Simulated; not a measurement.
**Al2O3 (R-3c):Bi_Al, thermodynamic levels from a 80-atom cell**

Charge states of Bi_Al in Al2O3 (R-3c), set against the band edges. Model: a cell of 80 host atoms with 1 Al taken out and 1 Bi put in.

Calculated with an electronic-structure code; place-levels on PBEsol runs: charge-transition levels and formation energies with image-charge correction and potential alignment at the atomic sites; PAW set soft_1.

Experimental background.

For Al2O3, alpha (corundum) (high-purity reference sample), “Multi-petahertz electron interference in Cr:Al2O3 solid-state material” (2018, pmc:5906618) quotes earlier work: band gap (optical band gap of host from absorption) 8.7 eV [literature value quoted for a high-purity sample; optical absorption edge, temperature …].

This is a report of a sequence of runs, with most program output left out.

### Step 1. Set-up

The cell holds 80 atoms: 31 Al, 1 Bi and 48 O. Its edges and angles: a = 10.278 Å, b = 10.278 Å, c = 10.278 Å, α = 55.3°, β = 55.3°, γ = 55.3°. It derives from Al2O3 (space group R-3c). Nearest the centre at fractional (0.426, 0.426, 0.426): Bi2 at 0.00 Å, O49 at 1.86 Å, O20 at 1.86 Å, O26 at 1.86 Å, O47 at 1.97 Å, O25 at 1.97 Å, O18 at 1.97 Å, Al1 at 2.66 Å.

Known beforehand: the electronic dielectric constant, (3.29, 3.29, 3.26), and the static one, (9.66, 9.66, 11.75), from a response run on this crystal (DFPT, PBEsol) at that run's own cell.

The cell's shortest repeat is 9.5 Å.

### Step 2. The runs of each charge state

Levels follow from differences of total energies between charge states, each relaxed by itself.

Random displacements of about 0.05 Å break the site symmetry at the start, so that the relaxation can reach a distorted minimum if there is one. Forces are taken at one point at (¼, ¼, ¼). The cell holds 1 electron more than the neutral one, with a uniform background that keeps it neutral on the whole. The electron count is odd, so at least one spin is unpaired; this run locks the moment at 1 μB.

The sampling was tested on the host first: at the k-points planned (1x1x1 shifted 0.25 0.25 0.25) its energy lies 0.004 eV an atom from the dense-mesh value, under the bound of 0.02 eV set for this test; that bounds the host's error, not the defect's.

One state's input; the others differ in charge, spin, start and seed, and in occupations where the table says so.

Contents of qm1_M1.relax/input.yaml:

```yaml
crystal:
  lattice:
    - [4.77330533, 2.75586912, 8.67524507]
    - [-4.77330533, 2.75586912, 8.67524507]
    - [0.0, -5.51173823, 8.67524507]
  atoms:
    - { symbol: Al, position: [0.3239766, 0.3239766, 0.3239766] }
    - { symbol: Bi, position: [0.4260234, 0.4260234, 0.4260234] }
[... 8 atom lines left out ...]
    - { symbol: Al, position: [0.3239766, 0.3239766, 0.8239766] }
[... 4 atom lines left out ...]
    - { symbol: O, position: [0.47208415, 0.125, 0.77791585] }
[... 1 atom line left out ...]
    - { symbol: O, position: [0.375, 0.22208415, 0.52791585] }
[... 1 atom line left out ...]
    - { symbol: O, position: [0.27791585, 0.47208415, 0.625] }
    - { symbol: Al, position: [0.3239766, 0.8239766, 0.3239766] }
[... 3 atom lines left out ...]
    - { symbol: O, position: [0.22208415, 0.52791585, 0.375] }
    - { symbol: O, position: [0.47208415, 0.625, 0.27791585] }
[... 2 atom lines left out ...]
    - { symbol: O, position: [0.125, 0.77791585, 0.47208415] }
[... 3 atom lines left out ...]
    - { symbol: Al, position: [0.0739766, 0.5739766, 0.5739766] }
[... 4 atom lines left out ...]
    - { symbol: O, position: [0.375, 0.72208415, 0.52791585] }
[... 2 atom lines left out ...]
    - { symbol: Al, position: [0.8239766, 0.3239766, 0.3239766] }
[... 5 atom lines left out ...]
    - { symbol: O, position: [0.52791585, 0.375, 0.22208415] }
[... 1 atom line left out ...]
    - { symbol: O, position: [0.625, 0.27791585, 0.47208415] }
    - { symbol: O, position: [0.77791585, 0.47208415, 0.125] }
[... 2 atom lines left out ...]
    - { symbol: Al, position: [0.5739766, 0.0739766, 0.5739766] }
[... 3 atom lines left out ...]
    - { symbol: O, position: [0.52791585, 0.375, 0.72208415] }
[... 5 atom lines left out ...]
    - { symbol: Al, position: [0.5739766, 0.5739766, 0.0739766] }
[... 1 atom line left out ...]
    - { symbol: O, position: [0.72208415, 0.52791585, 0.375] }
[... 14 atom lines left out ...]
    - { symbol: O, position: [0.77791585, 0.97208415, 0.625] }
  host:
    repeats: [2, 2, 2]
    atoms:
      - { symbol: Al, position: [0.6479532, 0.6479532, 0.6479532] }
      - { symbol: Al, position: [0.8520468, 0.8520468, 0.8520468] }
      # ... 8 more atoms of the perfect host
total_charge: -1
basis:
  ecutwfc: 420
  xc_grid: 2
hamiltonian:
  xc: pbesol
  pseudopotentials: { kind: paw, paw: { folder: soft_1 }, xc_functional: pbe }
kpoints:
  mp_grid: { grid: [1, 1, 1], shift: [0.25, 0.25, 0.25] }
magnetization:
  spin_polarized: true
  initial_magnetization: 1
  spin_locking: { lock_magnetization: hard }
scf:
  occupations: { method: fixed }
  max_iter: 100
output:
  forces: true
  charged_corrections:
    epsilon: [3.29, 3.29, 3.26]
    static_epsilon: [9.66, 9.66, 11.75]
    defect_position: [0.426023, 0.426023, 0.426023]
relax:
  f_tol: 0.02
  max_steps: 80
  random_displacement: { amplitude: 0.05, seed: 4569 }
checkpoint:
  write: "../qm1_M1.relax.run"
  compress: false
  write_wavefunctions: true
  write_every: 100000
```

Started as:

```
$ dft run input.yaml --threads 4 --pin off --max-ram 7536MiB --backend cpu --events-out ev --progress --plain --runs-dir out
```

Defect states can disperse in a cell of this size, so the energy is taken again at a 2×2×2 shifted mesh, on the relaxed structure.

The run of this state that the levels use, under PBEsol:

Contents of qm1_M1.point/input.yaml:

```yaml
crystal:
  checkpoint: "../qm1_M1.relax.run"
  host: checkpoint
total_charge: -1
basis:
  ecutwfc: 420
  xc_grid: 2
hamiltonian:
  xc: pbesol
  pseudopotentials: { kind: paw, paw: { folder: soft_1 }, xc_functional: pbe }
kpoints:
  mp_grid: { grid: [2, 2, 2], shift: [0.5, 0.5, 0.5] }
magnetization:
  spin_polarized: true
  initial_magnetization: 1
  spin_locking: { lock_magnetization: hard }
scf:
  occupations: { method: fermi_dirac, width: 0.01 }
  max_iter: 100
output:
  forces: true
  eigenvalues: true
  charged_corrections:
    epsilon: [3.29, 3.29, 3.26]
    static_epsilon: [9.66, 9.66, 11.75]
    defect_position: [0.426023, 0.426023, 0.426023]
  eigenstates: { localisation: true }
  populations: true
  efg: {}
  band_densities: [{ bands: [v1, v1] }, { bands: [c1, c1] }]
  write_density: true
  write_potential: true
  volumetric_format: npy
  elf: true
checkpoint:
  read: "../qm1_M1.relax.run"
  write: "../qm1_M1.point.run"
  compress: false
  write_wavefunctions: false
  write_every: 100000
```

Relaxations under PBEsol at one point at (¼, ¼, ¼); times on 4 threads of Intel Xeon Platinum 8259CL at 2.50GHz (Skylake/Cascade Lake), shared host:

| charge | moment (μB) | occupations | outcome | steps | largest displacement against the far atoms (Å) | time |
| --- | --- | --- | --- | --- | --- | --- |
| −1 | 1 | fixed | converged | 9 | 0.58 | 2.4 min |
| 0 | 0 | fixed | converged | 6 | 0.42 | 60 s |
| +1 | 1 | fixed | converged | 5 | 0.33 | 92 s |

Single points under PBEsol at a 2×2×2 shifted mesh; times on 4 threads of Intel Xeon Platinum 8259CL at 2.50GHz (Skylake/Cascade Lake), shared host:

| charge | moment (μB) | occupations | outcome | time |
| --- | --- | --- | --- | --- |
| −1 | 1 | fermi-dirac | converged | 99 s |
| 0 | 0 | fermi-dirac | converged | 61 s |
| +1 | 1 | fermi-dirac | converged | 2 min |

Distances (Å) from Bi2 to the nearest atoms after relaxation with PBEsol:

| charge | moment (μB) | 1. | 2. | 3. | 4. | 5. | 6. |
| --- | --- | --- | --- | --- | --- | --- | --- |
| −1 | 1 | O 2.13 | O 2.13 | O 2.13 | O 2.58 | O 2.58 | O 2.58 |
| 0 | 0 | O 2.13 | O 2.13 | O 2.13 | O 2.35 | O 2.35 | O 2.35 |
| +1 | 1 | O 2.08 | O 2.08 | O 2.08 | O 2.24 | O 2.24 | O 2.24 |

### Step 3. place-levels, PBEsol

A charged cell interacts with its images and the background, and its potential has another zero than the host's. place-levels removes the first by a point-charge model, screened by the static dielectric constant since the ions have relaxed around the charge, and the second by comparing potentials at atoms far from the defect.

The host is a run of the defect-free crystal in the same cutoffs, grids and k-points, so that basis and sampling errors cancel in part in the differences. The host is run in a cell of 10 atoms on a matching mesh. Its band edges are searched through the zone by a band path, so the gap is smaller than, or equal to, that on the mesh. Chemical potentials are energies per atom of Al (fcc) and Bi (A7 rhombohedral), run with the same functional and cutoff.

Contents of levels.point.yaml:

```yaml
host:
  run: host.point.run
states: [qm1_M1.point.run, q0.point.run, qp1_M1.point.run]
geometry_from:
  qm1_M1.point.run: qm1_M1.relax.run
  q0.point.run: q0.relax.run
  qp1_M1.point.run: qp1_M1.relax.run
  host.point.run: host.relax.run
chemical_potentials:
  Al:
    energy: -524.554572
    dataset: <sha256 of the dataset>
  Bi:
    energy: -12244.467737
    dataset: "<sha256 of the dataset>"
epsilon: [3.29, 3.29, 3.26]
static_epsilon: [9.66, 9.66, 11.75]
vertical:
  - { from: qm1_M1.point.run, to: qm1_M1.point_neutral.run }
  - { from: qp1_M1.point.run, to: qp1_M1.point_neutral.run }
```

Started as:

```
$ dft place-levels levels.point.yaml -- --threads 4 --pin off --max-ram 7536MiB
```

It took 0.52 s on 4 threads of Intel Xeon Platinum 8259CL at 2.50GHz (Skylake/Cascade Lake), shared host.

Levels between the charges placed, in eV above the valence top:

|  | gap (eV) | (+1/0) | (0/−1) |
| --- | --- | --- | --- |
| PBEsol | 6.04 | 1.81 | 5.97 |

Corrections by state:

| charge | moment (μB) | image terms and alignment (eV) | band filling (eV) | ε used | over the lowest of its charge, as the program ranks them, band filling apart (eV) |
| --- | --- | --- | --- | --- | --- |
| +1 | 1.0 | 0.644 | - | principal values (9.66, 9.66, 11.75) | 0.000 |
| 0 | 0.0 | 0.000 | - | - | 0.000 |
| −1 | 1.0 | -0.194 | - | principal values (9.66, 9.66, 11.75) | 0.000 |

The charged structures listed were also run neutral, and place-levels reads from each pair, by the potential or the spins, how wide the charge is by which they differ; that can be the carrier of either run.

| charge | rms radius (Å) | spread where it is widest against the cell (Å) | wide from (Å) | reading |
| --- | --- | --- | --- | --- |
| +1 | 2.3 | 1.30 | 1.36 | narrow |
| −1 | 1.5 | 0.87 | 1.36 | narrow |

The neutral runs of these pairs need not share the spin of the lowest neutral state, and very wide values only mean spread over the cell.

From the program's caveats on the states, each cut to its opening words:

- charge +1 (1 μB): its alignment with the host at atomic sites is doubtful: the mean over the far sites moves by -0.0806 eV from their farther parts to their nearer, more than [...]
- charge +1 (1 μB): its displacements don't fall off away from the defect: farther atoms stand 0.017 Å off the host's places
- charge 0: its alignment with the host at atomic sites is doubtful: the mean over the far sites moves by -0.1022 eV from their farther parts to their nearer, more than [...]
- charge 0: its displacements don't fall off away from the defect: farther atoms stand 0.023 Å off the host's places
- charge −1 (1 μB): its alignment with the host at atomic sites is doubtful: the mean over the far sites moves by -0.1186 eV from their farther parts to their nearer, more than [...]
- charge −1 (1 μB): its displacements don't fall off away from the defect: farther atoms stand 0.022 Å off the host's places

Chemical potentials of the elements' reference phases, run alike. Formation energies (elemental references), with the Fermi level at the valence top and at the conduction bottom (gap 6.04 eV):

| charge | at valence top (eV) | at conduction bottom (eV) | correction included (eV) |
| --- | --- | --- | --- |
| +1 | 6.51 | 12.55 | 0.64 |
| 0 | 8.32 | 8.32 | 0.00 |
| −1 | 14.29 | 8.25 | -0.19 |

```tsv
Fermi level (eV)	lowest formation energy (eV)
0.00	6.51
0.55	7.06
1.10	7.61
1.65	8.16
2.19	8.32
2.74	8.32
3.30	8.32
3.84	8.32
4.39	8.32
4.94	8.32
5.49	8.32
6.04	8.25
```

### Step 4. The same at the relaxations' own k-points

The relaxations' own energies give the levels at their sampling, for comparison.

Contents of levels.relax_mesh.yaml:

```yaml
host:
  run: host.relax.run
states: [qm1_M1.relax.run, q0.relax.run, qp1_M1.relax.run]
chemical_potentials:
  Al:
    energy: -524.554572
    dataset: <sha256 of the dataset>
  Bi:
    energy: -12244.467737
    dataset: "<sha256 of the dataset>"
```

Started as:

```
$ dft place-levels levels.relax_mesh.yaml -- --threads 4 --pin off --max-ram 7536MiB
```

Run time: 0.17 s. Hardware: 4 threads.

Levels between neighbouring charges, in eV above the valence top:

|  | gap (eV) | (+1/0) | (0/−1) |
| --- | --- | --- | --- |
| one point at (¼, ¼, ¼) | 6.04 | 1.70 | 5.91 |
| a 2×2×2 shifted mesh | 6.04 | 1.81 | 5.97 |

Going from one point at (¼, ¼, ¼) to a 2×2×2 shifted mesh moves the levels that carry no band-filling term by up to 0.11 eV and formation energies against the elements by up to 0.14 eV.

### Step 5. What came out

```
gap of the host                                                             : 6.04 eV (PBEsol)
level (plus 1/0)                                                            : 1.81 eV above the valence top
level (0/minus 1)                                                           : 5.97 eV above the valence top
lowest of the charges placed, just above the valence top (0.02 eV)          : +1
lowest of the charges placed, just below the conduction bottom (0.02 eV)    : −1
lowest formation energy at mid-gap of the charges run, elemental references : 8.32 eV
```

**Reading.** Of the charges placed (−1, 0 and +1), the lowest changes at 1.81 eV (+1/0) and 5.97 eV (0/−1) above the valence top, in a gap of 6.04 eV. (0/−1) lies nearer to a band edge than the share of the finite-size correction in it (0.19 eV), and that correction holds for a localised charge alone. (0/−1) lies 0.07 eV from a band edge, less than the doubt on such levels. Charges above +1 and below −1 were not placed, so these runs say nothing of levels that involve them. States placed: +1 at 1 μB; 0 at 0 μB; −1 at 1 μB. Other spin states or structures, where not listed, weren't placed. Bi is taken at its element; compounds, which aren't counted here, bound the chemical potentials and would shift these formation energies. Going from one point at (¼, ¼, ¼) to a 2×2×2 shifted mesh moves the levels that carry no band-filling term by up to 0.11 eV and formation energies against the elements by up to 0.14 eV. The program doubts the alignment of potentials for at least one state, a sign that the cell is small. Limits: PBEsol makes the gap too small and tends to spread out bound carriers; where a gas molecule sets a chemical potential or the host's formation energy, its binding is uncorrected; spin–orbit coupling, which can matter with heavy atoms, is left out; force components of up to 0.11 eV/Å remain in a run at the final settings.

Comparison with the measured values:

| quantity | measured | PBEsol |
| --- | --- | --- |
| band gap (least gap of the host; the measured gap is an optical one, which needn't be the least gap) (eV) | 8.7 | 6.04 (-2.66 eV) |

Measured values from pmc:5906618 (2018).

Verdict: The band gap is off by -2.66 eV: a clear miss. Local and semilocal functionals usually give gaps below the measured ones. An optical gap can lie under the band gap by the exciton's binding. Zero-point and thermal motion shift the measured gap.

[Logs are printed without paths, hosts, clocks, repeated set-up lines and the standing remarks that a program may print on its own settings, such as how far it seeks lower states.]

[Hosts, paths, dates, database ids (printed as entryN), source tags and the programs' standing remarks are cut or masked in the printed files.]

[Where a table of states has a column of steps, it counts the stored structures, which are thinned; the runs took as many ionic steps or more.]

[A defect's name tells the site on which it was built; relaxed atoms can leave that site.]

[For some hosts the program warned that the k-mesh of the response run may be too coarse for force constants and the static dielectric constant; such warnings are not shown here.]
